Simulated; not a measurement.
## hypothetical EuCd2Si2: parallel and opposed starts

Wanted: the moments of hypothetical EuCd2Si2 and the energy of each order that was tried.

Method: PBEsol with U = 6 eV on Eu f; plane-wave spin-polarised DFT, collinear, default PAW files, relaxation of atoms and cell.

**1. The structure**

It takes space group I4/mmm (No. 139, tetragonal). Conventional cell: a = 4.395 Å, b = 4.395 Å, c = 10.515 Å, α = 90.00°, β = 90.00°, γ = 90.00°. Eu has 10 Si at 3.34 to 4.03 Å and 8 Cd at 3.43 Å nearest. Nearest to Cd lie 4 Si at 2.61 Å and 4 Cd at 3.11 Å and 4 Eu at 3.43 Å. Nearest to Si lie 1 Si at 2.45 Å and 4 Cd at 2.61 Å and 5 Eu at 3.34 to 4.03 Å. invented: EuZn2Si2 (I4/mmm) with Cd for Zn. Farther neighbours are not listed.

Coordinates:

```cif
data_structure
_symmetry_space_group_name_H-M 'I4/mmm'
_symmetry_Int_Tables_number 139
_cell_length_a 4.3953
_cell_length_b 4.3953
_cell_length_c 10.5153
_cell_angle_alpha 90.000
_cell_angle_beta 90.000
_cell_angle_gamma 90.000
_cell_volume 203.14
loop_
_atom_site_label
_atom_site_type_symbol
_atom_site_symmetry_multiplicity
_atom_site_Wyckoff_symbol
_atom_site_fract_x
_atom_site_fract_y
_atom_site_fract_z
_atom_site_occupancy
Eu1 Eu 2 a 0.00000 0.00000 0.00000 1
Cd1 Cd 4 d 0.50000 0.00000 0.25000 1
Si1 Si 4 e 0.50000 0.50000 0.11650 1
```

**2. A first, coarse relaxation**

Lattice and positions are set free, within the symmetry that the program keeps.

input.yaml reads:

```yaml
crystal:
  lattice:
    - [-2.197652, 2.197652, 5.257658]
    - [2.197652, -2.197652, 5.257658]
    - [2.197652, 2.197652, -5.257658]
  atoms:
    - { symbol: Eu, position: [0.0, 0.0, 0.0], spin: 7.0 }
    - { symbol: Cd, position: [0.25, 0.75, 0.5] }
    - { symbol: Cd, position: [0.75, 0.25, 0.5] }
    - { symbol: Si, position: [0.61649902, 0.61649902, 0.0] }
    - { symbol: Si, position: [0.38350098, 0.38350098, 0.0] }
magnetization:
  spin_polarized: true
kpoints:
  mp_grid: { grid: [8, 8, 8] }
hamiltonian:
  xc: pbesol
  hubbard: { sites: [{ species: Eu, l: f, u_eff: 6.0 }] }
scf:
  occupations: { method: fermi_dirac, width: 0.05 }
  lower_state_search: "off"
relax:
  adjacent_minimum: "off"
  f_tol: 0.05
  max_steps: 40
  cell: { stress_tol: 0.5 }
```

On the command line:

```bash
dft run input.yaml --threads 2 --pin off --max-ram 5120MiB --backend cpu --events-out ev --progress --plain --runs-dir out
```

Numbers of over 12 decimals in the logs are rounded to 6 here.

Log:

```text
Eu: projections on atomic orbitals take those of the free atom [Kr 4d10] 4f7 5s2 5p6 5d0 6s2, of charge +0.00 (hamiltonian.pseudopotentials.projection_atoms); the dataset's partial waves leave at most 1.0e-3 of an orbital's norm unspanned inside its sphere
Cd: projections on atomic orbitals take those of the free atom [Ar 3d10] 4s2 4p6 4d10 5s2, of charge +0.00 (hamiltonian.pseudopotentials.projection_atoms); the dataset's partial waves leave at most 1.3e-5 of an orbital's norm unspanned inside its sphere
Si: projections on atomic orbitals take those of the free atom [Ne] 3s2 3p2, of charge +0.00 (hamiltonian.pseudopotentials.projection_atoms); the dataset's partial waves leave at most 6.1e-8 of an orbital's norm unspanned inside its sphere
Engine: dft, aarch64-unknown-linux-gnu
Pseudopotentials: kind: paw
Pseudopotential: Eu, paw, valence charge 17, recommended cutoff 420 eV (normal), Eu.paw
Pseudopotential: Cd, paw, valence charge 20, recommended cutoff 420 eV (normal), Cd.paw
Pseudopotential: Si, paw, valence charge 4, recommended cutoff 420 eV (normal), Si.paw
Functional definition: PBEsol
  exchange = pbesol_x
  correlation = pbesol_c
Crystal: 5 atoms, lattice volume = 101.571 Å³
Basis set: ecut = 420 eV, 1993 PW (Γ), exchange–correlation on 90×90×90 points (8 copies of the dense FFT grid, shifted against one another)
Bands: 44, of which v1, the nominal top of the filled ones, is band 33 counted from 1 (32 counted from 0)
Symmetry: 16 space group operations
Space group: I4/mmm (ITA 139), of the structure as read, at distance tolerance 4.7e-5 Å
Magnetic group: BNS 139.531 (UNI 1191), of the structure as read, at distance tolerance 4.7e-5 Å
k-points: 59 of 512
Non-local potential: Eu, projectors of the file, l = 0: 3, l = 1: 2, l = 2: 2, l = 3: 3
Non-local potential: Cd, projectors of the file, l = 0: 3, l = 1: 2, l = 2: 2, l = 3: 1
Non-local potential: Si, projectors of the file, l = 0: 2, l = 1: 2, l = 2: 2
PAW form: soft (Blöchl's): semilocal exchange-correlation on the pseudo side does not see the compensation charge
PAW frozen core: Eu, regenerated for the run's functional, and the local potential with it (the file was generated under x = pbe(κ = 0.804, μ = 0.219515), c = pbe(β = 0.066725))
PAW frozen core: Cd, regenerated for the run's functional, and the local potential with it (the file was generated under x = pbe(κ = 0.804, μ = 0.219515), c = pbe(β = 0.066725))
PAW frozen core: Si, regenerated for the run's functional, and the local potential with it (the file was generated under x = pbe(κ = 0.804, μ = 0.219515), c = pbe(β = 0.066725))
PAW one-centre angular grid: Eu, 590 points (default); XC on 64 Gauss nodes
PAW one-centre angular grid: Cd, 590 points (default); XC on 64 Gauss nodes
PAW one-centre angular grid: Si, 110 points (default); XC on 64 Gauss nodes
Initial density: superposition of atomic densities (chi_scale 0.1, normalization cell)
Starting moments: Σ|m| = 7 μB on 1 of 5 sites
Initial wavefunctions: pseudopotential atomic-orbital guess
Functional: x = pbesol(κ = 0.804, μ = 0.123457), c = pbesol(β = 0.046)
SCF iter   1: F=—  HF=-26276.143026 eV  |F-HF|=—  |Δ(HF+E_count)|=         —  Δρ=2.04e-1 (↑2.04e-1 ↓1.56e-1)  dr2=8.12e0  dr2_m=2.94e1  M=7.386 μB ∫|m|=7.620 μB  β_m=1.00  ethr=3.10e-3  ⟨swp⟩=6.6  Hψ=19470  notcnv=0
preconditioner: auto → Kerker (q_TF=auto, 2.533 Å⁻¹)  [metal: Δε(μ)=0.017 eV  Ē_g=11.005 eV  σ=0.050 eV  W_gap=0.08  n_scr=32 (ndim 8)  ℏωp=25.3 eV  f_vac=0.000  D(μ)=1.63/eV (n_scr^D=10)]
spin=Collinear: Kerker preconditioning applied to the charge; magnetization (m = ρ↑ − ρ↓) channel mixes plain (no charge-response kernel on spin).
[...]
SCF 1 converged in 13 iterations: F = -26276.475198 eV  dr2 = 1.77e-8
[...]
relax step   1: F+E_penalty+E_count = -26276.47519806 eV  Δ(F+E_penalty+E_count) = +0.000e0 eV  max|allowed force component| = 1.486e0 eV/Å  Δτ_max = 0.0000 Å  P = +3.949 GPa  Ω = 101.571 Å³  (13 SCF iters, dr2 threshold 1.00e-7 eV, accepted)
[...]
relax step   2: F+E_penalty+E_count = -26276.65004054 eV  Δ(F+E_penalty+E_count) = -1.748e-1 eV  max|allowed force component| = 1.390e-1 eV/Å  Δτ_max = 0.0756 Å  P = -0.557 GPa  Ω = 107.383 Å³  energy of the carried Pulay correction = -2.214e-3 eV  (8 SCF iters, dr2 threshold 5.00e-7 eV, accepted)
[...]
relax step   4: F+E_penalty+E_count = -26276.66598760 eV  Δ(F+E_penalty+E_count) = -3.623e-3 eV  max|allowed force component| = 8.394e-2 eV/Å  Δτ_max = 0.0198 Å  P = +0.241 GPa  Ω = 105.688 Å³  energy of the carried Pulay correction = -1.581e-3 eV  (7 SCF iters, dr2 threshold 5.00e-7 eV, accepted)
[...]
relax step   6: F+E_penalty+E_count = -26276.66914275 eV  Δ(F+E_penalty+E_count) = -1.834e-3 eV  max|allowed force component| = 3.514e-3 eV/Å  Δτ_max = 0.0000 Å  P = +0.038 GPa  Ω = 106.109 Å³  stress off target by 1.12e-1 GPa  SCF on the basis re-selected at this cell (its energy is not comparable with the rows above)  (6 SCF iters)
basis re-selected at this cell: Δ(F+E_penalty+E_count) = -1.834e-3 eV, ΔP = +0.001 GPa vs the last step (what re-selecting the basis moved, of the pressure what is left beyond the Pulay correction that the steps carried, after the strain that the cell walked since its last selection, with what the two solves' SCF thresholds leave and, on support functions, any second-order correction that the steps lacked; it is no m [...]
SCF converged after 6 iterations
Magnetization: 7.1792 μB (36.0896 up, 28.9104 down)
Absolute magnetization: 7.2695 μB (∫|ρ↑−ρ↓|, with the PAW one-centre terms)
Spin contamination: 0.0285 ħ² per cell (⟨S²⟩ above its minimum at these occupations)
Per-site moments (μB) at R_I (Å): [(6.945885, 1.369751), (0.00234105, 1.115720), (0.00234105, 1.115720), (-0.00547416, 0.964976), (-0.00547416, 0.964976)]
Free energy (F): -26276.669143 eV
Harris-Foulkes:  -26276.669143 eV  (|F-HF|=8.11e-10)
Internal energy: -26276.654220 eV  (E = F + TS)
E sigma→0 (E₀):  -26276.661682 eV
Entropy (-TS):   -0.014922 eV (-2.984 meV/atom)
Fermi energy:    12.550986 eV
--- Per-component energies (eV) ---
  E_band       = -826.090661
  E_kinetic    = 1442.049506
  E_local      = -9301.745064  (includes V_loc(G=0)·N_el)
  E_nonlocal   = 602.158671
  E_hartree    = 4249.051733
  E_xc         = -638.416997
  E_vxc        = -741.153844  (∫ρ·V_xc dr)
  E_hubbard    = 0.147427  (on-site DFT+U / exact-exchange correction)
  E_vhub       = -20.627750  (the Hubbard potential's part of the band-sum identity)
  E_paw        = -15311.295095  (= ΣΔE_a)
  E_vpaw       = -1304.874421  (= ΣTr[D̂ρ^β])
  E_aug_tail   = 0.000037  (compensation charges beyond the density's cutoff)
  E_ewald      = -7319.938310
  E_core_change = 1.333872  (= ΣΔE_core)
  E_smearing   = -0.014922  (= −TS)
  E_closure    = -0.000000  (closes the sum)
  Σ components = -26276.669143   (vs F -26276.669143, Δ=0.00e0)
--- Forces (eV/Å), atoms counted from 1 ---
  atom   1  Eu     0.00000000     0.00000000     0.00000000
  atom   2  Cd    -0.00000000     0.00000000     0.00000000
  atom   3  Cd     0.00000000    -0.00000000     0.00000000
  atom   4  Si     0.00000000     0.00000000    -0.00351436
  atom   5  Si     0.00000000     0.00000000     0.00351436
  max |Σ_I F_I| component: 1.04e-17 eV/Å
--- Stress (GPa, compression-positive) ---
        0.001362      -0.000000       0.000000
       -0.000000       0.001362      -0.000000
        0.000000       0.000000       0.112079
  P = ⅓ Tr σ = 0.0383 GPa (0.383 kbar)
Occupation matrices written to <dir>
--- Relaxed structure (5 steps of the walk, 5 accepted, 1 SCFs on fresh bases) ---
  F+E_penalty+E_count = -26276.66914275 eV   max|allowed force component| = 3.514e-3 eV/Å   (the final SCF, on the basis selected at the relaxed cell)
  cell:  # Å, volume = 106.1093 Å³
    - [-2.197534, 2.197534, 5.493161]
    - [2.197534, -2.197534, 5.493161]
    - [2.197534, 2.197534, -5.493161]
  atoms:
    - { symbol: Eu, position: [-5.27907589569898e-19, -5.279075895698987e-19, 0] }
    - { symbol: Cd, position: [0.250000, 0.750000, 0.500000] }
    - { symbol: Cd, position: [0.750000, 0.250000, 0.500000] }
    - { symbol: Si, position: [0.606466, 0.606466, 0] }
    - { symbol: Si, position: [0.393534, 0.393534, 0] }
```

Elapsed: 77 s, on 2 threads of Arm Neoverse V2, shared host; peak memory 0.91 GiB.

Relaxation path:

```
step  energy less that of the first step (eV)  largest force component (eV/Å)  pressure (GPa)  volume (Å³)
   1                                   0.0000                          1.4859            3.95       101.57
   2                                  -0.1748                          0.1390           -0.56       107.38
   3                                  -0.1872                          0.0261           -0.06       106.41
   4                                  -0.1908                          0.0839            0.24       105.69
   5                                  -0.1921                          0.0029            0.04       106.11
  6*                                  -0.1939                          0.0035            0.04       106.11
```

Relaxation steps marked * repeat the geometry before them on a plane-wave basis chosen anew for their cell, so energy and pressure can jump there.

Forces are held to the 16 operations that the run works with; a distortion that breaks them can't arise in this run.

```
conventional cell, symmetrised  before   after  change
                         a (Å)   4.395   4.395  -0.0 %
                         b (Å)   4.395   4.395  -0.0 %
                         c (Å)  10.515  10.986  +4.5 %
              volume (Å³/atom)   20.31   21.22  +4.5 %
```

The atoms that moved most (Å, as changes of fractional coordinates times the final cell):

```
atom     dx     dy      dz  length
 Si4  0.000  0.000  -0.110   0.110
 Si5  0.000  0.000   0.110   0.110
```

Final coordinates:

```xyz
5
Lattice="-2.1975 2.1975 5.4932 2.1975 -2.1975 5.4932 2.1975 2.1975 -5.4932" Properties=species:S:1:pos:R:3 pbc="T T T"
Eu    0.0000    0.0000    0.0000
Cd    2.1975    0.0000    2.7466
Cd    0.0000    2.1975    2.7466
Si    0.0000    0.0000    6.6628
Si    0.0000    0.0000    4.3235
```

The relaxation ends with a largest force component of 0.0035 eV/Å and a pressure of 0.04 GPa.

**3. Relaxing the structure**

This relaxation starts from the cell in which the run before ended, with a plane-wave basis chosen for that cell.

input.yaml, the sections that differ from step 2:

```yaml
crystal:
  lattice:
    - [-2.1975342, 2.1975342, 5.49316064]
    - [2.1975342, -2.1975342, 5.49316064]
    - [2.1975342, 2.1975342, -5.49316064]
  atoms:
    - { symbol: Eu, position: [0.0, 0.0, 0.0], spin: 7.0 }
    - { symbol: Cd, position: [0.25, 0.75, 0.5] }
    - { symbol: Cd, position: [0.75, 0.25, 0.5] }
    - { symbol: Si, position: [0.60646586, 0.60646586, 0.0] }
    - { symbol: Si, position: [0.39353414, 0.39353414, 0.0] }
kpoints:
  mp_grid: { grid: [12, 12, 12] }
relax:
  adjacent_minimum: "off"
  f_tol: 0.01
  max_steps: 60
  cell: {}
# magnetization, hamiltonian, scf: as in step 2
```

Log:

```text
basis.fft_grid_basis auto: the FFT boxes are laid along the combinations [[1, 0, 1], [0, 1, 1], [0, 0, 1]] of the cell's own vectors, 4.395, 4.395 and 6.311 Å long. The dense box has 30×30×45 points. Along the cell's own vectors, as sized, it would have 45×45×45, 2.25 times as many. Of the 16 symmetry operations that the crystal satisfies within crystal.symmetry.tolerance (time reversal apart; of a slab, those that k [...]
[...]
Crystal: 5 atoms, lattice volume = 106.109 Å³
Basis set: ecut = 420 eV, 2091 PW (Γ), FFT grids on a1+a3, a2+a3, a3, exchange–correlation on 60×60×90 points (8 copies of the dense FFT grid, shifted against one another)
Bands: 44, of which v1, the nominal top of the filled ones, is band 33 counted from 1 (32 counted from 0)
Symmetry: 16 space group operations
[...]
k-points: 163 of 1728
[...]
Starting moments: Σ|m| = 7 μB on 1 of 5 sites
[...]
SCF iter   1: F=—  HF=-26276.403197 eV  |F-HF|=—  |Δ(HF+E_count)|=         —  Δρ=2.00e-1 (↑2.00e-1 ↓1.52e-1)  dr2=8.51e0  dr2_m=2.94e1  M=7.495 μB ∫|m|=7.647 μB  β_m=1.00  ethr=3.10e-3  ⟨swp⟩=6.6  Hψ=53871  notcnv=0  defer=6
[...]
SCF iter  13: F=-26276.667417 eV  HF=-26276.667417 eV  |F-HF|=6.42e-9  |Δ(HF+E_count)|=   6.52e-8  Δρ=2.87e-6 (↑2.59e-6 ↓2.87e-6)  dr2=2.22e-8  dr2_m=8.00e-10  M=7.163 μB ∫|m|=7.259 μB  ethr=1.28e-10  ⟨swp⟩=4.0  Hψ=45355  notcnv=0
SCF 1 converged in 13 iterations: F = -26276.667417 eV  dr2 = 2.22e-8
[...]
relax step   1: F+E_penalty+E_count = -26276.66741715 eV  Δ(F+E_penalty+E_count) = +0.000e0 eV  max|allowed force component| = 5.709e-3 eV/Å  Δτ_max = 0.0000 Å  P = -0.040 GPa  Ω = 106.109 Å³  (13 SCF iters, dr2 threshold 1.00e-7 eV, accepted)
[...]
relax step   2: F+E_penalty+E_count = -26276.66752270 eV  Δ(F+E_penalty+E_count) = -1.056e-4 eV  max|allowed force component| = 7.095e-4 eV/Å  Δτ_max = 0.0014 Å  P = -0.005 GPa  Ω = 106.062 Å³  energy of the carried Pulay correction = +1.893e-5 eV  (5 SCF iters, dr2 threshold 3.57e-8 eV, accepted)
[...]
relax step   4: F+E_penalty+E_count = -26276.66753724 eV  Δ(F+E_penalty+E_count) = +5.918e-6 eV  max|allowed force component| = 2.407e-4 eV/Å  Δτ_max = 0.0000 Å  P = -0.013 GPa  Ω = 106.090 Å³  stress off target by 1.47e-2 GPa  SCF on the basis re-selected at this cell (its energy is not comparable with the rows above)  (6 SCF iters)
basis re-selected at this cell: Δ(F+E_penalty+E_count) = +5.918e-6 eV, ΔP = +0.000 GPa vs the last step (what re-selecting the basis moved, of the pressure what is left beyond the Pulay correction that the steps carried, after the strain that the cell walked since its last selection, with what the two solves' SCF thresholds leave and, on support functions, any second-order correction that the steps lacked; it is no m [...]
SCF converged after 6 iterations
Magnetization: 7.1614 μB (36.0807 up, 28.9193 down)
Absolute magnetization: 7.2629 μB (∫|ρ↑−ρ↓|, with the PAW one-centre terms)
[...]
Per-site moments (μB) at R_I (Å): [(6.945860, 1.371181), (0.00116707, 1.114997), (0.00116707, 1.114997), (-0.00790955, 0.964563), (-0.00790955, 0.964563)]
Free energy (F): -26276.667537 eV
[...]
Internal energy: -26276.652253 eV  (E = F + TS)
E sigma→0 (E₀):  -26276.659895 eV
Entropy (-TS):   -0.015284 eV (-3.057 meV/atom)
Fermi energy:    12.580705 eV
[...]
--- Forces (eV/Å), atoms counted from 1 ---
  atom   1  Eu     0.00000000     0.00000000     0.00000000
  atom   2  Cd    -0.00000000     0.00000000     0.00000000
  atom   3  Cd     0.00000000     0.00000000     0.00000000
  atom   4  Si    -0.00000000    -0.00000000    -0.00024073
  atom   5  Si     0.00000000     0.00000000     0.00024073
  max |Σ_I F_I| component: 1.13e-17 eV/Å
--- Stress (GPa, compression-positive) ---
       -0.014696       0.000000       0.000000
        0.000000      -0.014696      -0.000000
        0.000000       0.000000      -0.010334
  P = ⅓ Tr σ = -0.0132 GPa (-0.132 kbar)
Occupation matrices written to <dir>
--- Relaxed structure (3 steps of the walk, 3 accepted, 1 SCFs on fresh bases) ---
[...]
cell:  # Å, volume = 106.0904 Å³
    - [-2.200287, 2.200287, 5.478446]
    - [2.200287, -2.200287, 5.478446]
    - [2.200287, 2.200287, -5.478446]
  atoms:
    - { symbol: Eu, position: [0, 0, 0] }
    - { symbol: Cd, position: [0.250000, 0.750000, 0.500000] }
    - { symbol: Cd, position: [0.750000, 0.250000, 0.500000] }
    - { symbol: Si, position: [0.606706, 0.606706, 0] }
    - { symbol: Si, position: [0.393294, 0.393294, 0] }
```

The job ended after 2.6 min (2 threads; peak memory 1.6 GiB; 4.8 min of CPU time).

Relaxation path:

```
step  energy less that of the first step (eV)  largest force component (eV/Å)  pressure (GPa)  volume (Å³)
   1                                   0.0000                          0.0057           -0.04       106.11
   2                                  -0.0001                          0.0007            0.00       106.06
   3                                  -0.0001                          0.0002           -0.01       106.09
  4*                                  -0.0001                          0.0002           -0.01       106.09
```

Relaxation steps marked * repeat the geometry before them on a plane-wave basis chosen anew for their cell, so energy and pressure can jump there.

Forces are held to the 16 operations that the run works with; a distortion that breaks them can't arise in this run.

```
conventional cell, symmetrised  before   after  change
                         a (Å)   4.395   4.401  +0.1 %
                         b (Å)   4.395   4.401  +0.1 %
                         c (Å)  10.986  10.957  -0.3 %
              volume (Å³/atom)   21.22   21.22  -0.0 %
```

The relaxed structure:

```xyz
5
Lattice="-2.2003 2.2003 5.4784 2.2003 -2.2003 5.4784 2.2003 2.2003 -5.4784" Properties=species:S:1:pos:R:3 pbc="T T T"
Eu    0.0000    0.0000    0.0000
Cd    2.2003    0.0000    2.7392
Cd    0.0000    2.2003    2.7392
Si    0.0000    0.0000    6.6476
Si    0.0000    0.0000    4.3093
```

[end of part 1 of 2]

[Logs and program files are shortened in this print: banners, set-up blocks, solver, clock and traceback lines can be left out without a mark of their own.]

[Logs are printed without paths, hosts, clocks, repeated set-up lines and the standing remarks that a program may print on its own settings, such as how far it seeks lower states.]

[Hosts, paths, dates, database ids (printed as entryN), source tags and the programs' standing remarks are cut or masked in the printed files.]

[Where a cell is said to come from a database of computed structures, the database is the Materials Project.]
